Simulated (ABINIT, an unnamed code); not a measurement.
# A GW chain in ABINIT: LiBr (P6_3mc), part 2 of 3

Aim: the G0W0 gap of LiBr (P6_3mc) on LDA, step by step.

ABINIT 10.8.3; LDA and many-body steps on it, plane waves. Known limits of the many-body steps: not at the basis limit; no spin-orbit coupling; coarse k mesh.

So far. Step 2 (Ground state): The gap is direct, at Γ.

## 3. Bands along the symmetry lines

Level of this step: DFT, LDA, plane waves, norm-conserving pseudopotentials (ABINIT).

The cheap functional maps the bands first; the places of the edges decide which points the dearer methods must see.

run.abi reads:

```
acell 3*1.0 Angstrom
rprim 
  4.139870978409 -0.000000000002 0.000000000000
  -2.069935489203 3.585233435693 0.000000000000
  0.000000000000 0.000000000000 6.693291490000
ntypat 2
znucl 3 35
natom 4
typat 1 1 2 2
xred 
  0.666666666667 0.333333333333 0.876875240000
  0.333333333333 0.666666666667 0.376875240000
  0.666666666667 0.333333333333 0.498122760000
  0.333333333333 0.666666666667 0.998122760000
pp_dirpath "pseudos"
pseudos "Li.upf, Br.upf"
ecut 33
iscf -2
irdden 1
kptopt 0
nkpt 75
kpt 
  0.00000000 0.00000000 0.00000000
  0.06250000 0.00000000 0.00000000
  0.12500000 0.00000000 0.00000000
  0.18750000 0.00000000 0.00000000
  0.25000000 0.00000000 0.00000000
  0.31250000 0.00000000 0.00000000
  0.37500000 0.00000000 0.00000000
  0.43750000 0.00000000 0.00000000
  0.50000000 0.00000000 0.00000000
  0.47916667 0.04166667 0.00000000
  0.45833333 0.08333333 0.00000000
  0.43750000 0.12500000 0.00000000
  0.41666666 0.16666666 0.00000000
  0.39583333 0.20833333 0.00000000
  0.37500000 0.25000000 0.00000000
  0.35416666 0.29166666 0.00000000
  0.33333333 0.33333333 0.00000000
  0.29166666 0.29166666 0.00000000
  0.25000000 0.25000000 0.00000000
  0.20833333 0.20833333 0.00000000
  0.16666666 0.16666666 0.00000000
  0.12500000 0.12500000 0.00000000
  0.08333333 0.08333333 0.00000000
  0.04166667 0.04166667 0.00000000
  0.00000000 0.00000000 0.00000000
  0.00000000 0.00000000 0.06250000
  0.00000000 0.00000000 0.12500000
  0.00000000 0.00000000 0.18750000
  0.00000000 0.00000000 0.25000000
  0.00000000 0.00000000 0.31250000
  0.00000000 0.00000000 0.37500000
  0.00000000 0.00000000 0.43750000
  0.00000000 0.00000000 0.50000000
  0.06250000 0.00000000 0.50000000
  0.12500000 0.00000000 0.50000000
  0.18750000 0.00000000 0.50000000
  0.25000000 0.00000000 0.50000000
  0.31250000 0.00000000 0.50000000
  0.37500000 0.00000000 0.50000000
  0.43750000 0.00000000 0.50000000
  0.50000000 0.00000000 0.50000000
  0.47916667 0.04166667 0.50000000
  0.45833333 0.08333333 0.50000000
  0.43750000 0.12500000 0.50000000
  0.41666666 0.16666666 0.50000000
  0.39583333 0.20833333 0.50000000
  0.37500000 0.25000000 0.50000000
  0.35416666 0.29166666 0.50000000
  0.33333333 0.33333333 0.50000000
  0.29166666 0.29166666 0.50000000
  0.25000000 0.25000000 0.50000000
  0.20833333 0.20833333 0.50000000
  0.16666666 0.16666666 0.50000000
  0.12500000 0.12500000 0.50000000
  0.08333333 0.08333333 0.50000000
  0.04166667 0.04166667 0.50000000
  0.00000000 0.00000000 0.50000000
  0.50000000 0.00000000 0.50000000
  0.50000000 0.00000000 0.43750000
  0.50000000 0.00000000 0.37500000
  0.50000000 0.00000000 0.31250000
  0.50000000 0.00000000 0.25000000
  0.50000000 0.00000000 0.18750000
  0.50000000 0.00000000 0.12500000
  0.50000000 0.00000000 0.06250000
  0.50000000 0.00000000 0.00000000
  0.33333333 0.33333333 0.50000000
  0.33333333 0.33333333 0.43750000
  0.33333333 0.33333333 0.37500000
  0.33333333 0.33333333 0.31250000
  0.33333333 0.33333333 0.25000000
  0.33333333 0.33333333 0.18750000
  0.33333333 0.33333333 0.12500000
  0.33333333 0.33333333 0.06250000
  0.33333333 0.33333333 0.00000000
istwfk *1
nband 17
nbdbuf 2
tolwfr 1e-08
nstep 40
prtwf 0
prtvol 0
indata_prefix "in"
outdata_prefix "out"
tmpdata_prefix "tmp"
```

Command:

```console
$ OMP_NUM_THREADS=1 mpirun -n 4 abinit run.abi > log
```

Numbers of over 12 decimals in the logs are rounded to 6 here.

What it wrote:

```text
.Version 10.8.3 of ABINIT. v10.8.2 released Aug 2026.

 Symmetries : space group P6_3 m c (#186); Bravais hP (primitive hexag.)
[... echo of the input left out ...]
== DATASET  1 ==================================================================
-   mpi_nproc: 4, omp_nthreads: 1 (-1 if OMP is not activated)

--- !DatasetInfo
iteration_state: {dtset: 1, }
dimensions: {natom: 4, nkpt: 75, mband: 17, nsppol: 1, nspinor: 1, nspden: 1, mpw: 6102, }
cutoff_energies: {ecut:  33.0, pawecutdg:  -1.0, }
electrons: {nelect:   2.00000000E+01, charge:   0.00000000E+00, occopt:   1.00000000E+00, tsmear:   1.00000000E-02, }

 Real(R)+Recip(G) space primitive vectors, cartesian coordinates (Bohr,Bohr^-1):
 R(1)=  7.8232223  0.0000000  0.0000000  G(1)=  0.1278246  0.0737995  0.0000000
 R(2)= -3.9116112  6.7751093  0.0000000  G(2)=  0.0000000  0.1475991  0.0000000
 R(3)=  0.0000000  0.0000000 12.6484878  G(3)=  0.0000000  0.0000000  0.0790608
 Unit cell volume ucvol=  6.7041016E+02 bohr^3
 Angles (23,13,12)=  9.00000000E+01  9.00000000E+01  1.20000000E+02 degrees

 getcut: wavevector=  0.0000  0.0000  0.0000  ngfft=  45  45  72
         ecut(hartree)=     33.000   => boxcut(ratio)=   2.17493

--- Pseudopotential description ------------------------------------------------
- Li Generated using ONCVPSP code by D. R. Hamann
-  3.00000   3.00000  180309                  znucl, zion, pspdat
12 -1012 1 -1 1944                            pspcod,pspxc,lmax,lloc,mmax
     nproj     2     2     0
  pspatm : epsatm=    2.61415252
         --- l  ekb(1:nproj) -->
             0   -4.854561   -1.448487
             1   -2.179236   -0.444438
 pspatm: atomic psp has been read  and splines computed

- Br Generated using ONCVPSP code by D. R. Hamann
- 35.00000   7.00000  180309                  znucl, zion, pspdat
12 -1012 2 -1 1084                            pspcod,pspxc,lmax,lloc,mmax
     nproj     2     2     2
  pspatm : epsatm=   10.24179696
         --- l  ekb(1:nproj) -->
             0    8.567727    0.916355
[...]
pspatm: atomic psp has been read  and splines computed

--------------------------------------------------------------------------------

================================================================================
 prteigrs : about to open file out_EIG
 Non-SCF case, kpt    1 (  0.00000  0.00000  0.00000), residuals and eigenvalues=
  1.03E-09  1.24E-09  3.25E-09  3.87E-09  4.71E-09  1.77E-09  9.92E-09  1.70E-09
  4.20E-09  4.54E-09  1.63E-09  8.78E-09  3.90E-09  4.64E-09  5.14E-09  2.91E-09
  2.90E-06
 -1.6059E+00 -1.6059E+00 -5.1478E-01 -5.0515E-01 -1.2017E-01 -5.3048E-02
 -5.3048E-02 -4.0017E-02 -4.0017E-02 -3.8482E-02  1.3181E-01  2.0650E-01
  2.7184E-01  2.7184E-01  2.8569E-01  3.0693E-01  3.0693E-01
 Non-SCF case, kpt    2 (  0.06250  0.00000  0.00000), residuals and eigenvalues=
[...]
Non-SCF case, kpt   74 (  0.33333  0.33333  0.06250), residuals and eigenvalues=
[...]
2.7885E-01  2.7885E-01  3.1854E-01  3.1854E-01  3.4672E-01
 Non-SCF case, kpt   75 (  0.33333  0.33333  0.00000), residuals and eigenvalues=
[...]
-1.6059E+00 -1.6059E+00 -5.0345E-01 -5.0345E-01 -1.0869E-01 -8.8149E-02
 -8.8149E-02 -7.7628E-02 -7.2246E-02 -7.2246E-02  1.9638E-01  2.7120E-01
  2.8404E-01  2.8404E-01  3.1439E-01  3.1439E-01  3.4541E-01

--- !ResultsGS
iteration_state: {dtset: 1, }
comment   : Summary of ground state results
lattice_vectors:
- [  7.8232223,  -0.0000000,   0.0000000, ]
- [ -3.9116112,   6.7751093,   0.0000000, ]
- [  0.0000000,   0.0000000,  12.6484878, ]
lattice_lengths: [   7.82322,    7.82322,   12.64849, ]
lattice_angles: [ 90.000,  90.000, 120.000, ] # degrees, (23, 13, 12)
lattice_volume:   6.7041016E+02
convergence: {deltae:  0.000E+00, res2:  0.000E+00, residm:  9.998E-09, diffor:  0.000E+00, }
etotal    :  -4.60258052E+01
entropy   :   0.00000000E+00
fermie    :  -3.84815354E-02
cartesian_stress_tensor: null
pressure_GPa: null
xred      :
- [  6.6667E-01,   3.3333E-01,   8.7688E-01, Li]
- [  3.3333E-01,   6.6667E-01,   3.7688E-01, Li]
- [  6.6667E-01,   3.3333E-01,   4.9812E-01, Br]
- [  3.3333E-01,   6.6667E-01,   9.9812E-01, Br]
cartesian_forces: null
force_length_stats: {min: null, max: null, mean: null, }

 Integrated electronic density in atomic spheres:
 ------------------------------------------------
 Atom  Sphere_radius  Integrated_density
[...]
================================================================================

 ----iterations are completed or convergence reached----

 Mean square residual over all n,k,spin=   42.268E-10; max=  99.982E-10
 reduced coordinates (array xred) for    4 atoms
[...]
0.666666666667      0.333333333333      0.498122760000
       0.333333333333      0.666666666667      0.998122760000

 cartesian coordinates (angstrom) at end:
    1      2.069935     1.195078     5.869182
    2      1e-12     2.390156     2.522536
    3      2.069935     1.195078     3.334081
    4      1e-12     2.390156     6.680727
 length scales=  1.889726125908  1.889726125908  1.889726125908 bohr
              =  1.000000000000  1.000000000000  1.000000000000 angstroms
 prteigrs : about to open file out_EIG
 Eigenvalues (hartree) for nkpt=  75  k points:
 kpt#   1, nband= 17, wtk=  1.00000, kpt=  0.0000  0.0000  0.0000 (reduced coord)
[...]
kpt#   2, nband= 17, wtk=  1.00000, kpt=  0.0625  0.0000  0.0000 (reduced coord)
[...]
kpt#   3, nband= 17, wtk=  1.00000, kpt=  0.1250  0.0000  0.0000 (reduced coord)
[...]
kpt#  74, nband= 17, wtk=  1.00000, kpt=  0.3333  0.3333  0.0625 (reduced coord)
[...]
0.34672
 kpt#  75, nband= 17, wtk=  1.00000, kpt=  0.3333  0.3333  0.0000 (reduced coord)
  -1.60586   -1.60586   -0.50345   -0.50345   -0.10869   -0.08815   -0.08815   -0.07763
  -0.07225   -0.07225    0.19638    0.27120    0.28404    0.28404    0.31439    0.31439
   0.34541

== END DATASET(S) ==============================================================
================================================================================

 -outvars: echo values of variables after computation  --------
            nband          17
             nkpt          75
          spgroup         186
 [... the other variables as echoed above ...]

 Calculation completed.
```

Numbers from this step:

```
gap                        : 4.634 eV
k of the valence top       : 0, 0, 0
k of the conduction bottom : 0, 0, 0
least direct gap           : 4.634 eV
```

The gap is 4.634 eV, as in the run before at this level.

The electronic bands at the labelled points (eV, zero at the top of the highest filled band):

```tsv
point	band 7	band 8	band 9	band 10	band 11	band 12	band 13	band 14
Γ	-0.40	-0.04	-0.04	0.00	4.63	6.67	8.44	8.44
halfway	-0.93	-0.71	-0.21	-0.20	5.84	7.37	7.98	8.88
M	-1.28	-0.97	-0.66	-0.36	6.55	6.62	7.56	8.79
halfway	-1.27	-1.09	-0.74	-0.64	6.59	7.36	7.77	9.13
K	-1.35	-1.07	-0.92	-0.92	6.39	8.43	8.78	8.78
halfway	-1.21	-0.69	-0.39	-0.28	6.22	7.58	8.14	8.22
Γ	-0.40	-0.04	-0.04	0.00	4.63	6.67	8.44	8.44
halfway	-0.35	-0.35	-0.10	-0.10	5.11	6.53	8.48	8.48
A	-0.22	-0.22	-0.22	-0.22	5.98	5.98	8.69	8.69
halfway	-0.66	-0.66	-0.47	-0.47	6.36	6.36	8.37	8.37
L	-0.69	-0.69	-0.65	-0.65	6.05	6.05	8.39	8.39
halfway	-1.10	-1.10	-0.51	-0.51	6.54	6.54	8.41	8.41
H	-1.53	-1.53	-0.47	-0.47	7.24	7.24	7.70	7.70
halfway	-0.77	-0.77	-0.52	-0.52	6.55	6.55	8.27	8.27
A	-0.22	-0.22	-0.22	-0.22	5.98	5.98	8.69	8.69
jump to L	-0.69	-0.69	-0.65	-0.65	6.05	6.05	8.39	8.39
halfway	-1.03	-0.89	-0.55	-0.46	6.05	6.49	8.45	8.55
M	-1.28	-0.97	-0.66	-0.36	6.55	6.62	7.56	8.79
jump to H	-1.53	-1.53	-0.47	-0.47	7.24	7.24	7.70	7.70
halfway	-1.55	-1.21	-0.65	-0.65	6.80	7.78	7.78	8.31
K	-1.35	-1.07	-0.92	-0.92	6.39	8.43	8.78	8.78
```

## 4. Empty states on the mesh, 3×3×2 mesh, 187 bands

The sums over transitions need many empty states on a uniform mesh; this step solves for them.

run.abi reads:

```
acell 3*1.0 Angstrom
rprim 
  4.139870978409 -0.000000000002 0.000000000000
  -2.069935489203 3.585233435693 0.000000000000
  0.000000000000 0.000000000000 6.693291490000
ntypat 2
znucl 3 35
natom 4
typat 1 1 2 2
xred 
  0.666666666667 0.333333333333 0.876875240000
  0.333333333333 0.666666666667 0.376875240000
  0.666666666667 0.333333333333 0.498122760000
  0.333333333333 0.666666666667 0.998122760000
pp_dirpath "pseudos"
pseudos "Li.upf, Br.upf"
ecut 33
ngkpt 3 3 2
nshiftk 1
shiftk 0 0 0
kptopt 1
chksymbreak 0
iscf -2
irdden 1
istwfk *1
nband 187
nbdbuf 16
tolwfr 1e-09
nstep 60
prtvol 0
indata_prefix "in"
outdata_prefix "out"
tmpdata_prefix "tmp"
```

What it wrote:

```text
.Version 10.8.3 of ABINIT. v10.8.2 released Aug 2026.

 Symmetries : space group P6_3 m c (#186); Bravais hP (primitive hexag.)
[... echo of the input left out ...]
== DATASET  1 ==================================================================
-   mpi_nproc: 4, omp_nthreads: 1 (-1 if OMP is not activated)

--- !DatasetInfo
iteration_state: {dtset: 1, }
dimensions: {natom: 4, nkpt: 6, mband: 187, nsppol: 1, nspinor: 1, nspden: 1, mpw: 6102, }
cutoff_energies: {ecut:  33.0, pawecutdg:  -1.0, }
electrons: {nelect:   2.00000000E+01, charge:   0.00000000E+00, occopt:   1.00000000E+00, tsmear:   1.00000000E-02, }

 Real(R)+Recip(G) space primitive vectors, cartesian coordinates (Bohr,Bohr^-1):
 R(1)=  7.8232223  0.0000000  0.0000000  G(1)=  0.1278246  0.0737995  0.0000000
 R(2)= -3.9116112  6.7751093  0.0000000  G(2)=  0.0000000  0.1475991  0.0000000
 R(3)=  0.0000000  0.0000000 12.6484878  G(3)=  0.0000000  0.0000000  0.0790608
 Unit cell volume ucvol=  6.7041016E+02 bohr^3
 Angles (23,13,12)=  9.00000000E+01  9.00000000E+01  1.20000000E+02 degrees

 getcut: wavevector=  0.0000  0.0000  0.0000  ngfft=  45  45  72
         ecut(hartree)=     33.000   => boxcut(ratio)=   2.17493

--- Pseudopotential description ------------------------------------------------
- Li Generated using ONCVPSP code by D. R. Hamann
-  3.00000   3.00000  180309                  znucl, zion, pspdat
12 -1012 1 -1 1944                            pspcod,pspxc,lmax,lloc,mmax
     nproj     2     2     0
  pspatm : epsatm=    2.61415252
         --- l  ekb(1:nproj) -->
             0   -4.854561   -1.448487
             1   -2.179236   -0.444438
 pspatm: atomic psp has been read  and splines computed

- Br Generated using ONCVPSP code by D. R. Hamann
- 35.00000   7.00000  180309                  znucl, zion, pspdat
12 -1012 2 -1 1084                            pspcod,pspxc,lmax,lloc,mmax
     nproj     2     2     2
  pspatm : epsatm=   10.24179696
         --- l  ekb(1:nproj) -->
             0    8.567727    0.916355
[...]
pspatm: atomic psp has been read  and splines computed

--------------------------------------------------------------------------------

================================================================================
 prteigrs : about to open file out_EIG
 Non-SCF case, kpt    1 (  0.00000  0.00000  0.00000), residuals and eigenvalues=
  2.83E-10  2.70E-10  1.97E-10  2.40E-10  1.25E-10  1.59E-10  2.13E-10  1.45E-10
  2.43E-10  3.09E-10  1.07E-10  8.57E-11  5.97E-11  1.78E-10  1.16E-10  1.42E-10
  1.51E-10  1.58E-10  9.79E-11  1.68E-10  8.39E-11  7.13E-11  1.03E-10  1.52E-10
[...]
-1.6059E+00 -1.6059E+00 -5.1478E-01 -5.0515E-01 -1.2017E-01 -5.3048E-02
 -5.3048E-02 -4.0017E-02 -4.0017E-02 -3.8482E-02  1.3181E-01  2.0650E-01
  2.7184E-01  2.7184E-01  2.8569E-01  3.0693E-01  3.0693E-01  3.2567E-01
[...]
2.9123E+00  2.9123E+00  2.9182E+00  2.9182E+00  2.9268E+00  2.9268E+00
  2.9521E+00  2.9633E+00  2.9633E+00  2.9665E+00  2.9776E+00  2.9821E+00
  3.0118E+00
 prteigrs : prtvol=0 or 1, do not print more k-points.

--- !ResultsGS
iteration_state: {dtset: 1, }
comment   : Summary of ground state results
lattice_vectors:
- [  7.8232223,  -0.0000000,   0.0000000, ]
- [ -3.9116112,   6.7751093,   0.0000000, ]
- [  0.0000000,   0.0000000,  12.6484878, ]
lattice_lengths: [   7.82322,    7.82322,   12.64849, ]
lattice_angles: [ 90.000,  90.000, 120.000, ] # degrees, (23, 13, 12)
lattice_volume:   6.7041016E+02
convergence: {deltae:  0.000E+00, res2:  0.000E+00, residm:  9.978E-10, diffor:  0.000E+00, }
etotal    :  -4.60258052E+01
entropy   :   0.00000000E+00
fermie    :  -3.84815354E-02
cartesian_stress_tensor: null
pressure_GPa: null
xred      :
- [  6.6667E-01,   3.3333E-01,   8.7688E-01, Li]
- [  3.3333E-01,   6.6667E-01,   3.7688E-01, Li]
- [  6.6667E-01,   3.3333E-01,   4.9812E-01, Br]
- [  3.3333E-01,   6.6667E-01,   9.9812E-01, Br]
cartesian_forces: null
force_length_stats: {min: null, max: null, mean: null, }

 Integrated electronic density in atomic spheres:
 ------------------------------------------------
 Atom  Sphere_radius  Integrated_density
[...]
================================================================================

 ----iterations are completed or convergence reached----

 Mean square residual over all n,k,spin=   37.548E-11; max=  99.781E-11
 reduced coordinates (array xred) for    4 atoms
[...]
0.333333333333      0.666666666667      0.998122760000

 cartesian coordinates (angstrom) at end:
    1      2.069935     1.195078     5.869182
    2      1e-12     2.390156     2.522536
    3      2.069935     1.195078     3.334081
    4      1e-12     2.390156     6.680727
 length scales=  1.889726125908  1.889726125908  1.889726125908 bohr
              =  1.000000000000  1.000000000000  1.000000000000 angstroms
 prteigrs : about to open file out_EIG
 Eigenvalues (hartree) for nkpt=   6  k points:
 kpt#   1, nband=187, wtk=  0.05556, kpt=  0.0000  0.0000  0.0000 (reduced coord)
[...]
2.86863    2.86921    2.86921    2.89306    2.89423    2.89710    2.91231    2.91231
   2.91816    2.91816    2.92679    2.92679    2.95209    2.96328    2.96329    2.96652
   2.97762    2.98214    3.01184
 prteigrs : prtvol=0 or 1, do not print more k-points.

== END DATASET(S) ==============================================================
================================================================================

 -outvars: echo values of variables after computation  --------
            nband         187
             nkpt           6
          spgroup         186
 [... the other variables as echoed above ...]

 Calculation completed.
```

Numbers from this step:

- gap: 4.634 eV
- k of the valence top: 0, 0, 0
- k of the conduction bottom: 0, 0, 0
- least direct gap: 4.634 eV
- k points computed: 6
- lowest point of the top converged band, above the valence top: 75.5236 eV

On this mesh the gap is 4.634 eV.

## 5. Screening, 3×3×2 mesh, 171 bands, screening to 176.9 eV

The RPA dielectric matrix is built and inverted for each q.

This step: RPA screening on LDA, plane waves, norm-conserving pseudopotentials.

run.abi: that of step 4 with these lines changed.

```diff
@@ -22,10 +22,11 @@
 chksymbreak 0
-iscf -2
-irdden 1
 istwfk *1
-nband 187
-nbdbuf 16
-tolwfr 1e-09
-nstep 60
-prtvol 0
+occopt 1
+irdwfk 1
+optdriver 3
+nband 171
+ecuteps 6.5
+inclvkb 2
+awtr 1
+symchi 1
 indata_prefix "in"
```

What it wrote:

```text
.Version 10.8.3 of ABINIT. v10.8.2 released Aug 2026.

 Symmetries : space group P6_3 m c (#186); Bravais hP (primitive hexag.)
[... echo of the input left out ...]
== DATASET  1 ==================================================================
-   mpi_nproc: 4, omp_nthreads: 1 (-1 if OMP is not activated)

--- !DatasetInfo
iteration_state: {dtset: 1, }
dimensions: {natom: 4, nkpt: 6, mband: 171, nsppol: 1, nspinor: 1, nspden: 1, mpw: 6102, }
cutoff_energies: {ecut:  33.0, pawecutdg:  -1.0, }
electrons: {nelect:   2.00000000E+01, charge:   0.00000000E+00, occopt:   1.00000000E+00, tsmear:   1.00000000E-02, }

 SCREENING: Calculation of the susceptibility and dielectric matrices

 Based on a program developped by R.W. Godby, V. Olevano, G. Onida, and L. Reining.
 Incorporated in ABINIT by V. Olevano, G.-M. Rignanese, and M. Torrent.
.Using double precision arithmetic ; gwpc =  8

[... cell and pseudopotentials left out ...]
--------------------------------------------------------------------------------

 ==== K-mesh for the wavefunctions ====
 Number of points in the irreducible wedge :     6
[... list of points left out ...]
 Together with 12 symmetry operations and time-reversal symmetry
 yields    18 points in the full Brillouin Zone.

 ==== Q-mesh for the screening function ====
 Number of points in the irreducible wedge :     6
[... list of points left out ...]
 Together with 12 symmetry operations and time-reversal symmetry
 yields    18 points in the full Brillouin Zone.

 setmesh: FFT mesh size selected  =    25x   25x   48
          total number of points  =        30000

 vcoul_init : cutoff-mode = AUXILIARY_FUNCTION
 q-points for optical limit:   1
     1)      0.000010    0.000020    0.000030

- screening: taking advantage of time-reversal symmetry
- Maximum band index for partially occupied states nbvw = 10
- Remaining bands to be divided among processors   nbcw = 161
- Number of bands treated by each node ~40

 Number of electrons calculated from density =   20.0000; Expected =   20.0000
 average of density, n =  0.029832
 r_s =    2.0002
 omega_plasma =   16.6610 [eV]

 calculating chi0 at frequencies [eV] :
  1    0.000000E+00    0.000000E+00
  2    0.000000E+00    1.666097E+01

--------------------------------------------------------------------------------
  q-point number  1        q = ( 0.000000, 0.000000, 0.000000) [r.l.u.]
--------------------------------------------------------------------------------
[... chi0 elements left out ...]
 For q-point:  0.000010 0.000020 0.000030
  dielectric constant =   2.8148
  dielectric constant without local fields =   3.3675

  Average fulfillment of the sum rule on Im[epsilon] for q-point    1 :     85.28  [%]
[... wings left out ...]
  q-point number  2        q = ( 0.333333, 0.000000, 0.000000) [r.l.u.]
--------------------------------------------------------------------------------
[... chi0 elements left out ...]
  Average fulfillment of the sum rule on Im[epsilon] for q-point    2 :     88.37  [%]

 [... 4 further q-points ...]
```

Numbers from this step:

```yaml
eps_infinity_with_local_fields_on_this_mesh_along_the_program_s_q_direction: 2.815
the_same_without_local_fields: 3.368
plasma_frequency: 16.66 eV
plane_waves_in_the_screening_matrix: 549
```

Local fields lower ε∞ by 16 %. On a Γ-centred mesh this coarse the value itself is usually too large, while a short band sum pulls it down.

(Part 2 of 3 ends here.)

[Paths, hosts, dates, memory and timing lines, banners, echoed tables and standing remarks are left out of the program output.]

[Logs are printed without paths, hosts, clocks, repeated set-up lines and the standing remarks that a program may print on its own settings, such as how far it seeks lower states.]

[Runs of the session that timed out or met a known fault of the program may be left out.]

[Hosts, paths, dates, database ids (printed as entryN), source tags and the programs' standing remarks are cut or masked in the printed files.]

[G0W0 gaps are taken among the corrected bands and points alone; a level outside them can change the order at an edge.]

[Where the unnamed code stands beside ABINIT at settings called matched, ABINIT's density can come from a denser mesh and the files from another edition; pairs whose starting gaps differed by over 0.03 eV were left out, so agreement reads better than it is.]
